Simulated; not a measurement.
**Monolayer HfNCl: surface electronic structure**

Wanted: the bands by layer, the work function or ionisation potential, and valence spectra of monolayer HfNCl. Spin–orbit coupling is left out of the bands unless a step names it.

Program: an electronic-structure code. Level of theory: DFT, PBEsol, plane-wave PAW, scalar-relativistic; PAW set soft_1. Results are calculated unless marked as measured.

### Step 1. The structure

The cell holds 6 atoms: 2 Cl, 2 Hf and 2 N. Its edges and angles: a = 3.565 Å, b = 3.565 Å, c = 21.205 Å, α = 90.0°, β = 90.0°, γ = 120.0°. It derives from HfNCl. How the cell was made: sheets cut from a layered crystal; 1 sheet; biaxial strain (%): 0. Regions: L1, 1 atom (1 Cl); L2, 2 atoms (1 N and 1 Hf); L3, 2 atoms (1 Hf and 1 N); rest, 1 atom (1 Cl). Vacuum lies along c.

### Step 2. Relaxing the atoms

Levels and vacuum steps follow bond lengths, so the atoms are relaxed first. A dispersion term is on.

File input.yaml:

```yaml
crystal:
  lattice:
    - [3.564586897, 0.0, 0.0]
    - [-1.782293448, 3.087022806, 0.0]
    - [0.0, 0.0, 21.2052067751]
  atoms:
    - { symbol: Cl, position: [0.333333333, 0.666666667, 0.646313281] }
    - { symbol: Hf, position: [0.666666667, 0.333333333, 0.561207377] }
    - { symbol: "N", position: [0.0, 0.0, 0.540272788] }
    - { symbol: "N", position: [0.666666667, 0.333333333, 0.459727212] }
    - { symbol: Hf, position: [0.0, 0.0, 0.438792623] }
    - { symbol: Cl, position: [0.333333333, 0.666666667, 0.353686719] }
kpoints:
  mp_grid: { grid: [6, 6, 1] }
scf:
  occupations: { method: fermi_dirac, width: 0.02 }
  n_extra_bands: 8
hamiltonian:
  xc: pbesol
  pseudopotentials: { kind: paw, paw: { folder: soft_1 }, xc_functional: pbe }
  dispersion: d3bj
output:
  forces: true
  write_potential: true
  volumetric_format: []
relax:
  f_tol: 0.03
  max_steps: 45
```

On the command line:

```sh
$ dft run input.yaml --threads 4 --pin off --max-ram 11264MiB --backend cpu --events-out ev --progress --plain --runs-dir out
```

Numbers of over 12 decimals in the logs are rounded to 6 here.

The program printed:

```text
scf.n_extra_bands = 8 over 38 filled bands (N_el = 76.0): the run solves 46 bands
Engine: dft, aarch64-unknown-linux-gnu
Pseudopotentials: kind: paw
Pseudopotential: Cl, paw, valence charge 7, recommended cutoff 420 eV (normal), soft_1/Cl.paw
Pseudopotential: Hf, paw, valence charge 26, recommended cutoff 420 eV (normal), soft_1/Hf.paw
Pseudopotential: N, paw, valence charge 5, recommended cutoff 420 eV (normal), soft_1/N.paw
Functional definition: PBEsol
  exchange = pbesol_x
  correlation = pbesol_c
Crystal: 6 atoms, lattice volume = 233.341 Å³
Basis set: ecut = 420 eV, 4493 PW (Γ), exchange–correlation on 48×48×288 points (8 copies of the dense FFT grid, shifted against one another)
Bands: 46, of which v1, the nominal top of the filled ones, is band 38 counted from 1 (37 counted from 0)
Symmetry: 12 space group operations
Space group: P-3m1 (ITA 164), of the structure as read, at distance tolerance 6.2e-5 Å
k-points: 7 of 36
Non-local potential: Cl, projectors of the file, l = 0: 2, l = 1: 2, l = 2: 1
Non-local potential: Hf, projectors of the file, l = 0: 3, l = 1: 2, l = 2: 2, l = 3: 3
Non-local potential: N, projectors of the file, l = 0: 2, l = 1: 2, l = 2: 1
PAW form: soft (Blöchl's): semilocal exchange-correlation on the pseudo side does not see the compensation charge
PAW frozen core: Cl, regenerated for the run's functional, and the local potential with it (the file was generated under x = pbe(κ = 0.804, μ = 0.219515), c = pbe(β = 0.066725))
PAW frozen core: Hf, regenerated for the run's functional, and the local potential with it (the file was generated under x = pbe(κ = 0.804, μ = 0.219515), c = pbe(β = 0.066725))
PAW frozen core: N, regenerated for the run's functional, and the local potential with it (the file was generated under x = pbe(κ = 0.804, μ = 0.219515), c = pbe(β = 0.066725))
PAW one-centre angular grid: Cl, 110 points (default); XC on 64 Gauss nodes
PAW one-centre angular grid: Hf, 590 points (default); XC on 64 Gauss nodes
PAW one-centre angular grid: N, 110 points (default); XC on 64 Gauss nodes
Initial density: superposition of atomic densities (neutral atoms: chi_scale 0, normalization atom)
Initial wavefunctions: pseudopotential atomic-orbital guess
Functional: x = pbesol(κ = 0.804, μ = 0.123457), c = pbesol(β = 0.046)
SCF iter   1: F=—  HF=-34095.638034 eV  |F-HF|=—  |Δ(HF+E_count)|=         —  Δρ=8.84e-2  dr2=2.59e1  ethr=3.10e-3  ⟨swp⟩=7.9  Hψ=1425  notcnv=0
preconditioner: auto → Resta (q_TF=auto, 2.263 Å⁻¹)  ε∞=2.5  [insulator: Δε(μ)=2.661 eV  Ē_g=16.652 eV  σ=0.020 eV  W_gap=1.00  n_scr=56 (ndim 8)  ℏωp=20.6 eV  f_vac=0.580  D(μ)=0.00/eV (n_scr^D=0)  ε∞_Penn≈2.5  vacuum switching on, ρ_ref=2.0e-2 e/Å³]
SCF iter   2: F=—  HF=-34089.469921 eV  |F-HF|=—  |Δ(HF+E_count)|=    6.17e0  Δρ=4.13e-2  dr2=2.65e0  ethr=3.10e-3  ⟨swp⟩=3.7  Hψ=859  notcnv=0  defer=17
SCF iter   3: F=—  HF=-34088.896979 eV  |F-HF|=—  |Δ(HF+E_count)|=   5.73e-1  Δρ=1.42e-2  dr2=3.30e-1  ethr=3.10e-3  ⟨swp⟩=2.6  Hψ=588  notcnv=0  defer=17
SCF iter   4: F=—  HF=-34088.859612 eV  |F-HF|=—  |Δ(HF+E_count)|=   3.74e-2  Δρ=4.38e-3  dr2=5.34e-2  ethr=4.35e-4  ⟨swp⟩=2.9  Hψ=647  notcnv=0  defer=17
SCF iter   5: F=—  HF=-34088.833414 eV  |F-HF|=—  |Δ(HF+E_count)|=   2.62e-2  Δρ=1.19e-3  dr2=6.76e-3  ethr=7.03e-5  ⟨swp⟩=3.0  Hψ=651  notcnv=0  defer=17
SCF iter   6: F=—  HF=-34088.832100 eV  |F-HF|=—  |Δ(HF+E_count)|=   1.31e-3  Δρ=4.43e-4  dr2=5.10e-4  ethr=8.89e-6  ⟨swp⟩=3.0  Hψ=551  notcnv=0  defer=17
SCF iter   7: F=—  HF=-34088.832117 eV  |F-HF|=—  |Δ(HF+E_count)|=   1.71e-5  Δρ=2.05e-4  dr2=1.46e-4  ethr=6.71e-7  ⟨swp⟩=2.0  Hψ=578  notcnv=0  defer=17
SCF iter   8: F=-34088.832099 eV  HF=-34088.832104 eV  |F-HF|=4.38e-6  |Δ(HF+E_count)|=   1.36e-5  Δρ=5.64e-5  dr2=8.48e-6  ethr=2.96e-8  ⟨swp⟩=11.9  Hψ=3608  notcnv=0
SCF 1 converged in 8 iterations: F = -34088.832099 eV  dr2 = 8.48e-6
  greatest PAW one-centre occupation: 0.998 electrons in one spin orbital (limit 2), on the Hf atom at site 4 (counted from 0), in its partial waves of l = 3
relax step   1: F+E_penalty+E_count = -34088.83209919 eV  Δ(F+E_penalty+E_count) = +0.000e0 eV  max|allowed force component| = 1.964e-1 eV/Å  Δτ_max = 0.0000 Å  (8 SCF iters, dr2 threshold 2.25e-5 eV, accepted)
Initial density: handed on by an earlier stage of this run
Initial wavefunctions: those handed on with the density
iter 1 solved again at ethr=3.77e-5 eV; its pass at ethr=3.10e-3 eV (dr2=2.87e-2 eV) is discarded
SCF iter   1: F=—  HF=-34088.835114 eV  |F-HF|=—  |Δ(HF+E_count)|=         —  Δρ=2.09e-3  dr2=2.84e-2  ethr=3.77e-5  ⟨swp⟩=2.4  Hψ=1069  notcnv=0  defer=18
preconditioner: auto → Resta (q_TF=auto, 2.263 Å⁻¹)  ε∞=2.5  [insulator: Δε(μ)=2.323 eV  Ē_g=16.811 eV  σ=0.020 eV  W_gap=1.00  n_scr=56 (ndim 8)  ℏωp=20.6 eV  f_vac=0.592  D(μ)=0.00/eV (n_scr^D=0)  ε∞_Penn≈2.5  vacuum switching on, ρ_ref=2.0e-2 e/Å³]
SCF iter   2: F=—  HF=-34088.829344 eV  |F-HF|=—  |Δ(HF+E_count)|=   5.77e-3  Δρ=8.63e-4  dr2=1.81e-3  ethr=3.73e-5  ⟨swp⟩=3.1  Hψ=462  notcnv=0  defer=18
SCF iter   3: F=—  HF=-34088.829060 eV  |F-HF|=—  |Δ(HF+E_count)|=   2.84e-4  Δρ=4.68e-4  dr2=4.49e-4  ethr=2.38e-6  ⟨swp⟩=2.0  Hψ=553  notcnv=0  defer=18
SCF iter   4: F=—  HF=-34088.828997 eV  |F-HF|=—  |Δ(HF+E_count)|=   6.39e-5  Δρ=1.75e-4  dr2=6.58e-5  ethr=5.91e-7  ⟨swp⟩=2.0  Hψ=514  notcnv=0  defer=18
SCF iter   5: F=—  HF=-34088.828991 eV  |F-HF|=—  |Δ(HF+E_count)|=   5.66e-6  Δρ=4.97e-5  dr2=5.18e-6  ethr=8.66e-8  ⟨swp⟩=2.0  Hψ=506  notcnv=0  defer=18
SCF iter   6: F=-34088.828991 eV  HF=-34088.828992 eV  |F-HF|=6.42e-7  |Δ(HF+E_count)|=   1.04e-6  Δρ=1.92e-5  dr2=6.81e-7  ethr=3.17e-9  ⟨swp⟩=13.3  Hψ=3653  notcnv=0
SCF 2 converged in 6 iterations: F = -34088.828991 eV  dr2 = 6.81e-7
  greatest PAW one-centre occupation: 0.998 electrons in one spin orbital (limit 2), on the Hf atom at site 4 (counted from 0), in its partial waves of l = 0
relax step   2: F+E_penalty+E_count = -34088.82899128 eV  Δ(F+E_penalty+E_count) = +3.108e-3 eV  max|allowed force component| = 2.658e-1 eV/Å  Δτ_max = 0.0700 Å  (6 SCF iters, dr2 threshold 2.41e-6 eV, rejected (line search))
SCF iter   1: F=—  HF=-34088.840715 eV  |F-HF|=—  |Δ(HF+E_count)|=         —  Δρ=1.07e-3  dr2=8.30e-3  ethr=1.02e-4  ⟨swp⟩=4.9  Hψ=678  notcnv=0  defer=17
preconditioner: auto → Resta (q_TF=auto, 2.263 Å⁻¹)  ε∞=2.5  [insulator: Δε(μ)=2.346 eV  Ē_g=16.762 eV  σ=0.020 eV  W_gap=1.00  n_scr=56 (ndim 8)  ℏωp=20.6 eV  f_vac=0.588  D(μ)=0.00/eV (n_scr^D=0)  ε∞_Penn≈2.5  vacuum switching on, ρ_ref=2.0e-2 e/Å³]
SCF iter   2: F=—  HF=-34088.838943 eV  |F-HF|=—  |Δ(HF+E_count)|=   1.77e-3  Δρ=4.55e-4  dr2=5.12e-4  ethr=1.09e-5  ⟨swp⟩=3.0  Hψ=509  notcnv=0  defer=17
SCF iter   3: F=—  HF=-34088.838814 eV  |F-HF|=—  |Δ(HF+E_count)|=   1.29e-4  Δρ=2.33e-4  dr2=1.25e-4  ethr=6.73e-7  ⟨swp⟩=2.3  Hψ=517  notcnv=0  defer=17
SCF iter   4: F=—  HF=-34088.838787 eV  |F-HF|=—  |Δ(HF+E_count)|=   2.68e-5  Δρ=8.71e-5  dr2=1.67e-5  ethr=1.64e-7  ⟨swp⟩=2.0  Hψ=513  notcnv=0  defer=17
SCF iter   5: F=—  HF=-34088.838927 eV  |F-HF|=—  |Δ(HF+E_count)|=   1.40e-4  Δρ=2.57e-5  dr2=1.46e-6  ethr=2.20e-8  ⟨swp⟩=2.3  Hψ=507  notcnv=0  defer=17
SCF iter   6: F=—  HF=-34088.838927 eV  |F-HF|=—  |Δ(HF+E_count)|=   2.27e-7  Δρ=9.60e-6  dr2=1.81e-7  ethr=1.92e-9  ⟨swp⟩=2.1  Hψ=516  notcnv=0  defer=17
SCF iter   7: F=-34088.838927 eV  HF=-34088.838927 eV  |F-HF|=9.22e-9  |Δ(HF+E_count)|=   7.43e-9  Δρ=3.71e-6  dr2=2.26e-8  ethr=1.32e-10  ⟨swp⟩=11.9  Hψ=2964  notcnv=0
SCF 3 converged in 7 iterations: F = -34088.838927 eV  dr2 = 2.26e-8
relax step   3: F+E_penalty+E_count = -34088.83892707 eV  Δ(F+E_penalty+E_count) = -6.828e-3 eV  max|allowed force component| = 3.132e-2 eV/Å  Δτ_max = 0.0334 Å  (7 SCF iters, accepted)
SCF iter   1: F=—  HF=-34088.838918 eV  |F-HF|=—  |Δ(HF+E_count)|=         —  Δρ=2.10e-4  dr2=1.43e-4  ethr=6.72e-7  ⟨swp⟩=2.0  Hψ=673  notcnv=0  defer=17
preconditioner: auto → Resta (q_TF=auto, 2.263 Å⁻¹)  ε∞=2.5  [insulator: Δε(μ)=2.337 eV  Ē_g=16.772 eV  σ=0.020 eV  W_gap=1.00  n_scr=56 (ndim 8)  ℏωp=20.6 eV  f_vac=0.589  D(μ)=0.00/eV (n_scr^D=0)  ε∞_Penn≈2.5  vacuum switching on, ρ_ref=2.0e-2 e/Å³]
SCF iter   2: F=—  HF=-34088.838883 eV  |F-HF|=—  |Δ(HF+E_count)|=   3.53e-5  Δρ=8.77e-5  dr2=1.90e-5  ethr=1.88e-7  ⟨swp⟩=2.0  Hψ=462  notcnv=0  defer=17
SCF iter   3: F=—  HF=-34088.839021 eV  |F-HF|=—  |Δ(HF+E_count)|=   1.38e-4  Δρ=4.67e-5  dr2=4.59e-6  ethr=2.50e-8  ⟨swp⟩=2.0  Hψ=501  notcnv=0  defer=17
SCF iter   4: F=—  HF=-34088.839020 eV  |F-HF|=—  |Δ(HF+E_count)|=   9.80e-7  Δρ=1.25e-5  dr2=2.55e-7  ethr=6.03e-9  ⟨swp⟩=2.0  Hψ=501  notcnv=0  defer=17
SCF iter   5: F=-34088.839020 eV  HF=-34088.839020 eV  |F-HF|=3.33e-8  |Δ(HF+E_count)|=   1.37e-8  Δρ=5.36e-6  dr2=4.54e-8  ethr=1.32e-10  ⟨swp⟩=11.9  Hψ=2944  notcnv=0
SCF 4 converged in 5 iterations: F = -34088.839020 eV  dr2 = 4.54e-8
relax step   4: F+E_penalty+E_count = -34088.83902043 eV  Δ(F+E_penalty+E_count) = -9.336e-5 eV  max|allowed force component| = 6.634e-3 eV/Å  Δτ_max = 0.0022 Å  (5 SCF iters, accepted)
NSCF: frozen V_eff on 7 k-points
the band table was solved once a step of the walk had ended and its energy, with any forces and stress, was formed, with the checks that follow a solve (1873 applications of the Hamiltonian). They found nothing against the state; the energy, forces and stress were not computed again (output.eigenvalues in the input reference)
SCF converged after 5 iterations
Free energy (F): -34088.839020 eV
Harris-Foulkes:  -34088.839020 eV  (|F-HF|=3.33e-8)
Internal energy: -34088.839020 eV  (E = F + TS)
E sigma→0 (E₀):  -34088.839020 eV
Fermi energy:    1.659483 eV
--- Per-component energies (eV) ---
  E_band       = -1032.994293
  E_kinetic    = 1378.242248
  E_local      = -99362.297237  (includes V_loc(G=0)·N_el)
  E_nonlocal   = 271.065556
  E_hartree    = 48873.844361
  E_xc         = -860.242372
  E_vxc        = -892.010882  (∫ρ·V_xc dr)
  E_paw        = -16685.223950  (= ΣΔE_a)
  E_vpaw       = -175.713960  (= ΣTr[D̂ρ^β])
  E_aug_tail   = 0.002035  (compensation charges beyond the density's cutoff)
  E_ewald      = 32294.238577
  E_disp       = -1.183413  (pairwise vdW)
  E_core_change = 2.715174  (= ΣΔE_core)
  E_smearing   = -0.000000  (= −TS)
  E_closure    = 0.000000  (closes the sum)
  Σ components = -34088.839020   (vs F -34088.839020, Δ=0.00e0)
--- Forces (eV/Å), atoms counted from 1 ---
  atom   1  Cl    -0.00000000     0.00000000     0.00159384
  atom   2  Hf    -0.00000000    -0.00000000    -0.00663374
  atom   3  N      0.00000000    -0.00000000     0.00609003
  atom   4  N     -0.00000000     0.00000000    -0.00609003
  atom   5  Hf     0.00000000     0.00000000     0.00663374
  atom   6  Cl     0.00000000    -0.00000000    -0.00159384
  max |Σ_I F_I| component: 4.16e-17 eV/Å
--- Band table (eV; the first three rows and the last of 7) ---
  k-point 0: bands = [... 34 lower, -0.8079, -0.7450, -0.7450, 0.4984, 3.9569, 3.9569, 4.3791, 5.1567, ... 4 higher]
  k-point 1: bands = [... 34 lower, -1.1683, -1.1418, -0.7786, 0.3722, 4.1520, 4.1677, 4.7103, 5.3935, ... 4 higher]
  k-point 2: bands = [... 34 lower, -1.4267, -0.9443, -0.6021, 0.0091, 4.5198, 4.5602, 5.1761, 5.7988, ... 4 higher]
  k-point 6: bands = [... 34 lower, -1.6968, -0.7908, -0.7908, 0.4064, 2.8338, 4.0994, 5.9414, 5.9414, ... 4 higher]
--- Relaxed structure (4 steps of the walk, 3 accepted, 0 SCFs on fresh bases) ---
  F+E_penalty+E_count = -34088.83902043 eV   max|allowed force component| = 6.634e-3 eV/Å
  atoms:
    - { symbol: Cl, position: [0.333333, 0.666667, 0.644674] }
    - { symbol: Hf, position: [0.666667, 0.333333, 0.560772] }
    - { symbol: N, position: [0, 0, 0.540136] }
    - { symbol: N, position: [0.666667, 0.333333, 0.459864] }
    - { symbol: Hf, position: [0, 0, 0.439228] }
    - { symbol: Cl, position: [0.333333, 0.666667, 0.355326] }
```

It took 6.1 s on 4 threads of Arm Neoverse V1, shared host; peak memory 0.6 GiB; 21 s of CPU time.

Step by step:

```tsv
step	energy less that of the first step (eV)	largest force component (eV/Å)
1	0.0000	0.1964
2	0.0031	0.2658
3	-0.0068	0.0313
4	-0.0069	0.0066
```

Relaxation step 2 was tried and not accepted.

The run keeps the 12 symmetry operations that it works with, so distortions that break them were not tested.

The atoms that moved most (Å):

```tsv
atom	dx	dy	dz	length
Cl6	0.000	0.000	0.035	0.035
Cl1	0.000	0.000	-0.035	0.035
Hf2	0.000	0.000	-0.009	0.009
Hf5	0.000	0.000	0.009	0.009
```

Final coordinates:

```cif
data_structure
_symmetry_space_group_name_H-M 'P 1'
_symmetry_Int_Tables_number 1
_cell_length_a 3.5646
_cell_length_b 3.5646
_cell_length_c 21.2052
_cell_angle_alpha 90.000
_cell_angle_beta 90.000
_cell_angle_gamma 120.000
_cell_volume 233.34
loop_
_atom_site_label
_atom_site_type_symbol
_atom_site_fract_x
_atom_site_fract_y
_atom_site_fract_z
_atom_site_occupancy
Cl1 Cl 0.33333 0.66667 0.64467 1
Hf2 Hf 0.66667 0.33333 0.56077 1
N3 N 0.00000 0.00000 0.54014 1
N4 N 0.66667 0.33333 0.45986 1
Hf5 Hf 0.00000 0.00000 0.43923 1
Cl6 Cl 0.33333 0.66667 0.35533 1
```

A gap read on the k-mesh alone can miss the band edges.

This step gave:

* free energy: -34088.8390 eV
* Fermi energy: 1.659 eV
* symmetry operations: 12
* gap on the k-mesh: 2.335 eV
* ionisation potential, upper face: 6.677 eV
* upper vacuum level less the lowest empty level (Kohn–Sham affinity): 4.341 eV
* ionisation potential, lower face: 6.677 eV

The relaxation ends 1.2 meV an atom lower, with a largest force component of 0.0066 eV/Å.

### Step 3. Layer-resolved bands, DOS and potential

The main run: bands along the zone's path, the projected DOS and the planar potential.

File input.yaml:

```yaml
crystal:
  lattice:
    - [3.5645868965, -3.0e-10, 0.0]
    - [-1.782293448, 3.0870228065, 0.0]
    - [0.0, 0.0, 21.2052067751]
  atoms:
    - { symbol: Cl, position: [0.3333333333, 0.6666666667, 0.6446743902] }
    - { symbol: Hf, position: [0.6666666667, 0.3333333333, 0.5607718517] }
    - { symbol: "N", position: [0.0, 0.0, 0.5401356137] }
    - { symbol: "N", position: [0.6666666667, 0.3333333333, 0.4598643863] }
    - { symbol: Hf, position: [0.0, 0.0, 0.4392281483] }
    - { symbol: Cl, position: [0.3333333333, 0.6666666667, 0.3553256098] }
kpoints:
  mp_grid: { grid: [12, 12, 1] }
scf:
  occupations: { method: fermi_dirac, width: 0.02 }
  n_extra_bands: 8
hamiltonian:
  xc: pbesol
  pseudopotentials: { kind: paw, paw: { folder: soft_1 }, xc_functional: pbe }
output:
  forces: true
  write_potential: true
  volumetric_format: []
  dos:
    projected: true
    de: 0.05
    e_range: [-30, 12]
    method: { smearing: { sigma: 0.12, scheme: gaussian } }
  eigenstates:
    kpoints:
      - [0.33333333, 0.33333333, 0.0]
      - [0.31666667, 0.31666667, 0.0]
      - [0.3, 0.3, 0.0]
      - [0.28333333, 0.28333333, 0.0]
      - [0.26666667, 0.26666667, 0.0]
      - [0.25, 0.25, 0.0]
      # [... 40 more points ...]
      - [0.36666667, 0.26666667, 0.0]
      - [0.35, 0.3, 0.0]
    e_range: [-8.0, 6.0]
    unfold:
      supercell_matrix: [[1, 0, 0], [0, 1, 0], [0, 0, 1]]
      layers:
        axis: 3
        edges: [0.166693, 0.428342, 0.571658, 0.573016, 0.833307]
```

The program printed:

```text
[...]
Crystal: 6 atoms, lattice volume = 233.341 Å³
Basis set: ecut = 420 eV, 4493 PW (Γ), exchange–correlation on 48×48×288 points (8 copies of the dense FFT grid, shifted against one another)
Bands: 46, of which v1, the nominal top of the filled ones, is band 38 counted from 1 (37 counted from 0)
Symmetry: 12 space group operations
[...]
k-points: 19 of 144
[...]
SCF iter   1: F=—  HF=-34094.500075 eV  |F-HF|=—  |Δ(HF+E_count)|=         —  Δρ=8.85e-2  dr2=2.60e1  ethr=3.10e-3  ⟨swp⟩=7.9  Hψ=3785  notcnv=0
[...]
SCF iter  10: F=-34087.655755 eV  HF=-34087.655755 eV  |F-HF|=2.28e-9  |Δ(HF+E_count)|=   4.03e-8  Δρ=2.75e-6  dr2=1.34e-8  ethr=1.32e-10  ⟨swp⟩=22.9  Hψ=9584  notcnv=0
SCF 1 converged in 10 iterations: F = -34087.655755 eV  dr2 = 1.34e-8
[...]
NSCF: frozen V_eff on 48 k-points
WARN: The output density's exchange-correlation potential varies sharply where the density is thin. Do not read a vacuum level from v_tot or v_xc, or from such a field of the output density. On a cell that repeats whose density bears no net charge and no dipole along the vacuum's axis use v_es (v_loc + v_h of the components); under efield.dipole_correction with no amplitude use v_es + v_field, which holds any externa [...]
SCF converged after 10 iterations
Free energy (F): -34087.655755 eV
[...]
Internal energy: -34087.655755 eV  (E = F + TS)
E sigma→0 (E₀):  -34087.655755 eV
Fermi energy:    1.678080 eV
[...]
--- Forces (eV/Å), atoms counted from 1 ---
  atom   1  Cl     0.00000000     0.00000000     0.06655114
  atom   2  Hf     0.00000000     0.00000000     0.03878969
  atom   3  N     -0.00000000    -0.00000000     0.01707870
  atom   4  N      0.00000000     0.00000000    -0.01707870
  atom   5  Hf    -0.00000000    -0.00000000    -0.03878969
  atom   6  Cl     0.00000000    -0.00000000    -0.06655114
  max |Σ_I F_I| component: 5.78e-17 eV/Å
--- Band table (eV; the first three rows and the last of 19) ---
  k-point 0: bands = [... 34 lower, -0.8079, -0.7451, -0.7451, 0.4986, 3.9570, 3.9570, 4.3792, 5.1567, ... 4 higher]
  k-point 1: bands = [... 34 lower, -0.9342, -0.9234, -0.7347, 0.4964, 4.0177, 4.0304, 4.4317, 5.2229, ... 4 higher]
  k-point 2: bands = [... 34 lower, -1.1683, -1.1418, -0.7786, 0.3723, 4.1520, 4.1677, 4.7103, 5.3935, ... 4 higher]
  k-point 18: bands = [... 34 lower, -1.6967, -0.7906, -0.7906, 0.4066, 2.8338, 4.0994, 5.9414, 5.9414, ... 4 higher]
```

The job ended after 11 s (4 threads; peak memory 0.71 GiB).

Reading the cycles: dr2 is the Hartree energy of the density residual (eV), the measure of convergence; HF is the Harris–Foulkes estimate of the energy, which meets the free energy F at convergence.

Numbers from this step:

| Item | Value |
| --- | --- |
| free energy | -34087.6558 eV |
| Fermi energy | 1.678 eV |
| zero of energy | valence-band maximum |
| share of occupied states in no projected shell | 0.003 of the occupied states in the window |
| ionisation potential, upper face | 6.676 eV |
| ionisation potential, lower face | 6.676 eV |

A(k,E), total over k along the path and E. Zero: valence-band maximum.

Values in eV⁻¹, 12 rows by 16 columns, each cell a mean:
```
3.0 2.7 2.0 1.8 2.2 2.0 1.6 1.7 2.3 2.0 2.3 2.5 2.5 2.7 2.9 3.0
0.4 0.9 2.2 2.2 1.8 2.2 2.8 2.6 1.7 1.7 1.6 1.9 2.2 1.9 0.8 0.4
0.9 0.9 1.0 1.3 1.8 2.4 2.5 2.5 2.2 1.7 1.5 1.2 1.1 0.8 0.9 0.9
0.9 0.8 0.2 0.1 0.1 0.2 0.2 0.2 0.1 0.1 0.1 0.1 0.1 0.4 0.9 0.9
0.1 0.1 0.1 0.1 0.1 0.1 0.1 0.1 0.1 0.1 0.1 0.1 0.1 0.1 0.1 0.1
0.5 0.3 0.1 0.2 0.4 0.7 0.8 0.8 0.6 0.2 0.1 0.1 0.1 0.2 0.3 0.5
1.1 1.6 1.6 1.1 0.8 0.8 1.2 1.0 0.8 1.1 1.6 1.9 2.0 1.8 1.6 1.1
2.5 2.5 2.8 3.3 3.5 3.8 3.2 3.6 3.6 3.2 2.9 2.3 1.8 2.0 2.0 2.4
2.4 2.2 2.0 2.2 2.5 1.9 1.5 1.7 2.2 2.6 2.5 2.9 3.4 3.3 3.2 2.5
3.1 3.2 3.3 3.2 2.8 3.3 4.0 3.7 2.9 2.8 2.8 2.7 2.6 2.6 2.8 3.1
1.3 1.1 1.1 1.0 0.8 0.4 0.2 0.3 0.7 1.0 1.0 0.9 0.7 0.8 1.0 1.3
0.1 0.1 0.1 0.1 0.1 0.1 0.1 0.1 0.1 0.1 0.1 0.2 0.4 0.3 0.1 0.1
```
Columns: k along the path (Å⁻¹) from 0 to 2.78; rows upwards: E (eV) from -6.52 to 6.26.

(Continued in part 2 of 2.)

[Logs are printed without paths, hosts, clocks, repeated set-up lines and the standing remarks that a program may print on its own settings, such as how far it seeks lower states.]

[Hosts, paths, dates, database ids (printed as entryN), source tags and the programs' standing remarks are cut or masked in the printed files.]

[Maps of the electrostatic potential energy from the program leave out the sawtooth potential of an applied field or a dipole correction, so their vacuum need not be flat; work functions include it.]
